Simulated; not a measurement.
# Ru_Al (+1) in a 72-atom cell of AlN (P6_3mc), part 2 of 2

Aim: the structure, spin and electronic states of Ru_Al in AlN (P6_3mc) with charge +1. The model is a cell of 72 host atoms with 1 Al taken out and 1 Ru put in.

Plane-wave PAW DFT, r2SCAN; relaxation and single points of a defect supercell at fixed charge in a uniform background.

So far: The structure; Relaxing the atoms, r2SCAN.

## (2) Relaxing the atoms, r2SCAN (continued)

Level of this step: plane-wave PAW DFT, r2SCAN; relaxation of all atoms of a defect supercell at fixed charge in a uniform background; PAW set soft_1.

Step by step:

| step | energy less that of the first step (eV) | largest force component (eV/Å) |
| --- | --- | --- |
| 1 | 0.0000 | 3.3543 |
| 2 | -2.0720 | 1.3210 |
| 3 | -2.6396 | 1.1583 |
| 4 | -2.7947 | 0.3013 |
| 5 | -2.8066 | 0.1670 |
| 6 | -2.7685 | 0.6465 |
| 7 | -2.8091 | 0.2166 |
| 8 | -2.8102 | 0.0964 |
| 9 | -2.8100 | 0.1310 |
| 10 | -2.8123 | 0.0087 |

Relaxation steps 6, 9 were tried and not accepted.

The atoms that moved most (Å, from the sites as typed, ahead of the random displacement, the mean shift of all atoms taken out):

| atom | dx | dy | dz | length |
| --- | --- | --- | --- | --- |
| Ru34 | -0.092 | 0.055 | -0.185 | 0.213 |
| N43 | 0.064 | 0.162 | -0.010 | 0.174 |
| N11 | -0.107 | -0.136 | -0.012 | 0.173 |
| N36 | -0.013 | 0.007 | 0.088 | 0.090 |
| Al66 | 0.067 | 0.042 | 0.038 | 0.088 |
| Al2 | -0.003 | -0.079 | 0.037 | 0.087 |
| Al9 | -0.041 | -0.038 | -0.039 | 0.069 |
| Al41 | 0.012 | 0.055 | -0.039 | 0.069 |

The largest force component ends at 0.0087 eV/Å, within the tolerance of 0.02 eV/Å. The energy fell by 2.81 eV, counted from the randomly displaced start.

Neighbours of Ru34 at the end:

| atom | distance (Å) |
| --- | --- |
| N43 | 1.952 |
| N11 | 1.954 |
| N35 | 1.998 |
| N40 | 2.044 |
| N36 | 2.807 |
| Al41 | 2.953 |
| Al9 | 2.955 |
| Al33 | 3.030 |
| Al42 | 3.071 |
| Al10 | 3.072 |

## (3) Levels and charges at this geometry

The relaxed structure is kept and the sampling changed to a 2×2×2 shifted mesh. This run also reports how far each state near the gap is spread, and the spin density at the nuclei.

The sampling is now a 2×2×2 shifted mesh.

Input file qp1_M2.point/input.yaml:

```yaml
crystal:
  checkpoint: "../qp1_M2.relax.run"
  host: checkpoint
total_charge: 1
basis:
  ecutwfc: 500
  xc_grid: 2
hamiltonian:
  xc: r2scan
  pseudopotentials: { kind: paw, paw: { folder: soft_1 } }
kpoints:
  mp_grid: { grid: [2, 2, 2], shift: [0.5, 0.5, 0.5] }
magnetization:
  spin_polarized: true
  initial_magnetization: 2
  spin_locking: { lock_magnetization: hard }
scf:
  occupations: { method: fermi_dirac, width: 0.01 }
  max_iter: 80
output:
  forces: true
  eigenvalues: true
  charged_corrections:
    epsilon: [4.49, 4.49, 4.72]
    static_epsilon: [8.15, 8.15, 9.65]
    defect_position: [0.444444, 0.555556, 0.499602]
  eigenstates: { localisation: true }
  populations: true
  efg: {}
checkpoint:
  read: "../qp1_M2.relax.run"
  write: "../qp1_M2.point.run"
  compress: false
  write_wavefunctions: false
  write_every: 100000
```

Started as:

```sh
$ dft run input.yaml --threads 4 --pin off --max-ram 15073MiB --backend cpu --events-out ev --progress --plain --runs-dir out
```

Numbers of over 12 decimals in the logs are rounded to 6 here.

What it wrote:

```text
[...]
crystal.checkpoint: the structure is that of <dir>, a `relax` run, at its step 10: its result, under r2scan at a charge of 1 e; 72 atoms read, 1 with a starting moment; crystal.structure_sha256 for this input is
Ru: output.efg is read without spin–orbit coupling, which moves field gradients at and beside such atoms by some per cent and up to a factor of two; PAW files take it under magnetization.noncollinear and magnetization.spin_orbit
[...]
Crystal: 72 atoms, lattice volume = 748.907 Å³
Basis set: ecut = 500 eV, 18913 PW (Γ), exchange–correlation on 144×144×150 points (8 copies of the dense FFT grid, shifted against one another)
Bands: 223, of which v1, the nominal top of the filled ones, is band 150 counted from 1 (149 counted from 0)
Symmetry: 1 space group operations
[...]
k-points: 4 of 8 (time reversal used)
[...]
Stability of the state it starts from, as read at its close in the collinear treatment: not read, because the mixer in use, unlike msr1, does not test its closes by its own steps (another_mixer); its run was given moments
Starting moments: Σ|m| = 2 μB on 1 of 72 sites; this step starts from the density that it was given
[...]
SCF iter   9: F=-38777.919504 eV  HF=-38777.919504 eV  |F-HF|=2.30e-9  |Δ(HF+E_count)|=   9.88e-8  Δρ=1.41e-6 (↑1.38e-6 ↓1.41e-6)  dr2=3.00e-8  dr2_τ=4.68e-10  dr2_m=1.30e-9  M=2.000 μB ∫|m|=2.200 μB  ethr=3.33e-11  ⟨swp⟩=8.5  Hψ=6354  notcnv=0
SCF 1 converged in 9 iterations: F = -38777.919504 eV  dr2 = 3.00e-8
[...]
this state was not tested for a lower state beside it, because the mixer in use, unlike msr1, does not test its closes by its own steps (another_mixer; see scf.mixing.algorithm and scf.lower_state_search)
SCF converged after 9 iterations
Magnetization: 2.0000 μB (151.0000 up, 149.0000 down)
Absolute magnetization: 2.2035 μB (∫|ρ↑−ρ↓|, with the PAW one-centre terms)
[...]
Per-site moments (μB) at R_I (Å): [(3.11728779284877e-5, 0.777361), (0.00274992, 0.764186), (0.000750734, 0.774304), [... 69 left out ...]
Free energy (F): -38777.919504 eV
[...]
Internal energy: -38777.919504 eV  (E = F + TS)
E sigma→0 (E₀):  -38777.919504 eV
Fermi energy:    9.079144 (↑ 9.383264, ↓ 8.722571) eV
[...]
--- Forces (eV/Å), atoms counted from 1 ---
  atom   1  Al     0.03373547    -0.01848859    -0.02343320
  atom   2  Al     0.04056850    -0.01411442     0.01836275
  [... 8 atoms left out ...]
  atom  11  N     -0.04408290     0.01024424    -0.05230033
  [... 1 atom left out ...]
  atom  13  Al     0.02416532    -0.01096308    -0.01457347
  [... 19 atoms left out ...]
  atom  33  Al     0.02932870    -0.02004741    -0.00838285
  atom  34  Ru    -0.00657958    -0.00605634     0.04592775
  atom  35  N      0.05772226    -0.03008518     0.00338480
  atom  36  N     -0.04047957     0.02780179     0.03178694
  atom  37  Al     0.03014491    -0.01909871    -0.02657389
  [... 2 atoms left out ...]
  atom  40  N     -0.03307435     0.01193851     0.01042223
  [... 2 atoms left out ...]
  atom  43  N     -0.03938834     0.03778267    -0.06387893
  [... 1 atom left out ...]
  atom  45  Al     0.01952257    -0.01305099    -0.01441327
  [... 27 atoms left out ...]
  max |Σ_I F_I| component: 2.32e-2 eV/Å
--- PAW observables at the nuclei: V_zz in 10²¹ V/m², potentials from the cell's mean, atoms counted from 1 ---
  [... 20 lines on atoms farther from the defect left out ...]
  atom  11  N  V_zz =    +2.311137   η = 0.9842   by run symmetry: allowed
            electrostatic potential = -516.141531 V   contact ρ = 1412.263926 e/Å³   contact ρ_s (e/Å³): all electrons +0.330981, valence +0.521015
  [... 2 lines on atoms farther from the defect left out ...]
  atom  13  Al V_zz =    -0.838694   η = 0.7956   by run symmetry: allowed
[...]
atom  33  Al V_zz =    +1.293587   η = 0.6036   by run symmetry: allowed
[...]
atom  34  Ru V_zz =   +17.585555   η = 0.2462   by run symmetry: allowed
[...]
atom  35  N  V_zz =    +5.711109   η = 0.2616   by run symmetry: allowed
[...]
atom  36  N  V_zz =    +1.882811   η = 0.1355   by run symmetry: allowed
[...]
atom  37  Al V_zz =    -0.738221   η = 0.8643   by run symmetry: allowed
[...]
atom  40  N  V_zz =    +5.172434   η = 0.2808   by run symmetry: allowed
[...]
atom  43  N  V_zz =    -2.274533   η = 0.9889   by run symmetry: allowed
[...]
atom  45  Al V_zz =    -0.836187   η = 0.7917   by run symmetry: allowed
[...]
F Makov-Payne    = n/a  (the rows are of the electrons' constant alone; dft place-levels tells what screens the charge)
[...]
--- Band table (eV; the first three rows and the last of 8) ---
[...]
[... further k-points left out ...]
--- Löwdin populations: 72 sites ---
  site symbol       q [e]    m [muB]
     0     Al      1.8519     0.0000
     1     Al      1.8693     0.0089
  [... 8 atoms left out ...]
    10      N      5.9263     0.2007
  [... 1 atom left out ...]
    12     Al      1.8695     0.0050
  [... 19 atoms left out ...]
    32     Al      1.8733    -0.0007
    33     Ru     14.8401     1.3637
    34      N      5.8775     0.0336
    35      N      6.0407    -0.0046
    36     Al      1.8672     0.0011
  [... 2 atoms left out ...]
    39      N      5.8898     0.0302
  [... 2 atoms left out ...]
    42      N      5.9258     0.2020
  [... 1 atom left out ...]
    44     Al      1.8695     0.0051
  [... 27 atoms left out ...]
  spilling = 0.008075 (of n_electrons = 300.000000)
```

Run time: 3.5 min. Hardware: 4 threads of Arm Neoverse V1, shared host; peak memory 4.7 GiB; 14 min of CPU time.

Under r2SCAN at a 2×2×2 shifted mesh the largest force component on this structure is 0.06 eV/Å.

From eigenstates.tsv, first k-point; energies on the run's zero. The participation number counts the atoms that a state is spread over, of 72; bands count from 0.

| spin | band | energy (eV) | occupation | participation | largest share on | share |
| --- | --- | --- | --- | --- | --- | --- |
| down | 143 | 6.595 | 1.00 | 39.0 | N39 | 0.06 |
| down | 144 | 6.730 | 1.00 | 41.2 | N36 | 0.05 |
| down | 145 | 6.770 | 1.00 | 38.3 | N23 | 0.05 |
| down | 146 | 6.824 | 1.00 | 37.0 | N56 | 0.05 |
| down | 147 | 6.928 | 1.00 | 40.4 | N55 | 0.04 |
| down | 148 | 8.386 | 1.00 | 2.7 | Ru34 | 0.59 |
| down | 149 | 9.062 | 0.00 | 2.4 | Ru34 | 0.63 |
| down | 150 | 10.050 | 0.00 | 3.9 | Ru34 | 0.47 |
| down | 151 | 10.347 | 0.00 | 3.3 | Ru34 | 0.53 |
| down | 152 | 10.506 | 0.00 | 3.6 | Ru34 | 0.49 |
| down | 153 | 13.173 | 0.00 | 65.4 | Al1 | 0.03 |
| up | 145 | 6.764 | 1.00 | 37.3 | N23 | 0.05 |
| up | 146 | 6.809 | 1.00 | 36.5 | N27 | 0.05 |
| up | 147 | 6.899 | 1.00 | 41.0 | N24 | 0.04 |
| up | 148 | 7.404 | 1.00 | 5.1 | Ru34 | 0.41 |
| up | 149 | 7.887 | 1.00 | 3.3 | Ru34 | 0.53 |
| up | 150 | 8.811 | 1.00 | 3.9 | Ru34 | 0.46 |
| up | 151 | 9.690 | 0.00 | 4.0 | Ru34 | 0.46 |
| up | 152 | 10.101 | 0.00 | 4.0 | Ru34 | 0.46 |
| up | 153 | 13.155 | 0.00 | 65.2 | Al1 | 0.02 |
| up | 154 | 13.219 | 0.00 | 62.8 | Al38 | 0.03 |
| up | 155 | 13.265 | 0.00 | 64.3 | N40 | 0.03 |

Under r2SCAN at the first k-point of a 2×2×2 shifted mesh, the highest filled state is spin up, spread over 4 of 72 atoms, and the lowest empty one, 0.25 eV above it, is spin down, spread over 2 of 72 atoms.

Löwdin populations of the atoms near the centre, and their excess over far atoms of the same element, which can also hold differences between inequivalent host sites (the log counts sites from 0):

| atom | distance from the centre (Å) | electrons | excess |
| --- | --- | --- | --- |
| Ru34 | 0.21 | 14.840 | - |
| N40 | 1.86 | 5.890 | -0.173 |
| N35 | 1.95 | 5.877 | -0.185 |
| N11 | 2.04 | 5.926 | -0.136 |
| N43 | 2.05 | 5.926 | -0.137 |
| N36 | 2.99 | 6.041 | -0.022 |
| Al37 | 3.06 | 1.867 | 0.012 |
| Al13 | 3.08 | 1.870 | 0.014 |

The largest moments in the atoms' spheres: Ru34 0.98, N43 0.13, N11 0.13, N35 0.03, N40 0.03, N51 0.02 μB.

Contact couplings A = (2/3) μ0 ge μB gN μN ρs / (2S h), for each element's most abundant magnetic isotope:

| atom | isotope | distance from the centre (Å) | contact spin density (e/Å³) | A (MHz) |
| --- | --- | --- | --- | --- |
| Ru34 | 101Ru | 0.21 | -3.61 | 61.6 |
| Al58 | 27Al | 3.12 | 0.177 | 15.3 |
| Al26 | 27Al | 3.12 | 0.177 | 15.3 |
| Al45 | 27Al | 3.08 | 0.0993 | 8.6 |
| Al13 | 27Al | 3.08 | 0.0974 | 8.4 |
| Al41 | 27Al | 3.13 | 0.0942 | 8.1 |
| Al9 | 27Al | 3.13 | 0.0919 | 7.9 |
| N11 | 14N | 2.04 | 0.331 | 7.9 |
| N43 | 14N | 2.05 | 0.330 | 7.9 |
| Al10 | 27Al | 3.15 | 0.0792 | 6.8 |

From the caveats of place-levels on the r2SCAN run of this state at a 2×2×2 shifted mesh, each cut to its opening words:

- charge +1 (2 μB): its displacements don't fall off away from the defect: farther atoms stand 0.011 Å off the host's places
- charge +1 (2 μB): its moments are held at its close (magnetization.spin_locking), by a field of 0.018 eV a Bohr magneton, and its energy and levels are of the state that this [...]
- charge +1 (2 μB): flagged: stability check not made

## (4) Results

```
charge                                                                 : +1
total moment                                                           : 2.00 μB, locked in the input
energy over the lowest state of this charge, uncorrected               : 0.78 eV
energy gained in the first finished relaxation of this state as set up : 2.81 eV, from the randomly displaced start
largest displacement from the ideal sites                              : 0.21 Å
neighbours of Ru34                                                     : N 1.95, N 1.95, N 2.00, N 2.04, N 2.81, Al 2.95, Al 2.95 Å
correction by place-levels, image charge and alignment (r2SCAN)        : 0.52 eV
move of Ru34 off its site                                              : 0.21 Å
highest filled state at the first k-point                              : spin up, spread over 4 of 72 atoms
lowest empty state at the first k-point                                : 0.25 eV above it, spin down, spread over 2 of 72 atoms
largest moment in an atom's sphere                                     : 0.98 μB on Ru34
largest contact hyperfine coupling                                     : 62 MHz (101Ru, Ru34)
```

**Reading.** At charge +1 the cell relaxes by 2.81 eV from its start (a figure that depends in part on that start) in its first finished relaxation; after the last one (r2SCAN) atoms stand up to 0.21 Å from the ideal sites; at the first k-point the highest filled state is spread over 4 of 72 atoms and the lowest empty one lies 0.25 eV above it. place-levels (r2SCAN) holds charge +1 at 0 μB (lowest), 2 μB (0.79 eV over the lowest) and 4 μB (1.18 eV over the lowest), and puts (+2/+1) at 0.45 eV and (+1/0) at 2.35 eV above the valence top, with a gap of 4.88 eV. Another run of this charge, with another spin or start, lies 0.78 eV lower under r2SCAN at a 2×2×2 shifted mesh, so this is not the ground state. The energy fell by 2.812 eV from the randomly displaced start; against the sites as typed, Ru34 ends farthest off, by 0.21 Å, once the mean shift is taken out. What this leaves open: r2SCAN makes the gap too small and tends to spread out bound carriers; spin–orbit coupling, which can matter with heavy atoms, is left out.

[Logs are printed without paths, hosts, clocks, repeated set-up lines and the standing remarks that a program may print on its own settings, such as how far it seeks lower states.]

[Hosts, paths, dates, database ids (printed as entryN), source tags and the programs' standing remarks are cut or masked in the printed files.]

[A defect's name tells the site on which it was built; relaxed atoms can leave that site.]

[For some hosts the program warned that the k-mesh of the response run may be too coarse for force constants and the static dielectric constant; such warnings are not shown here.]
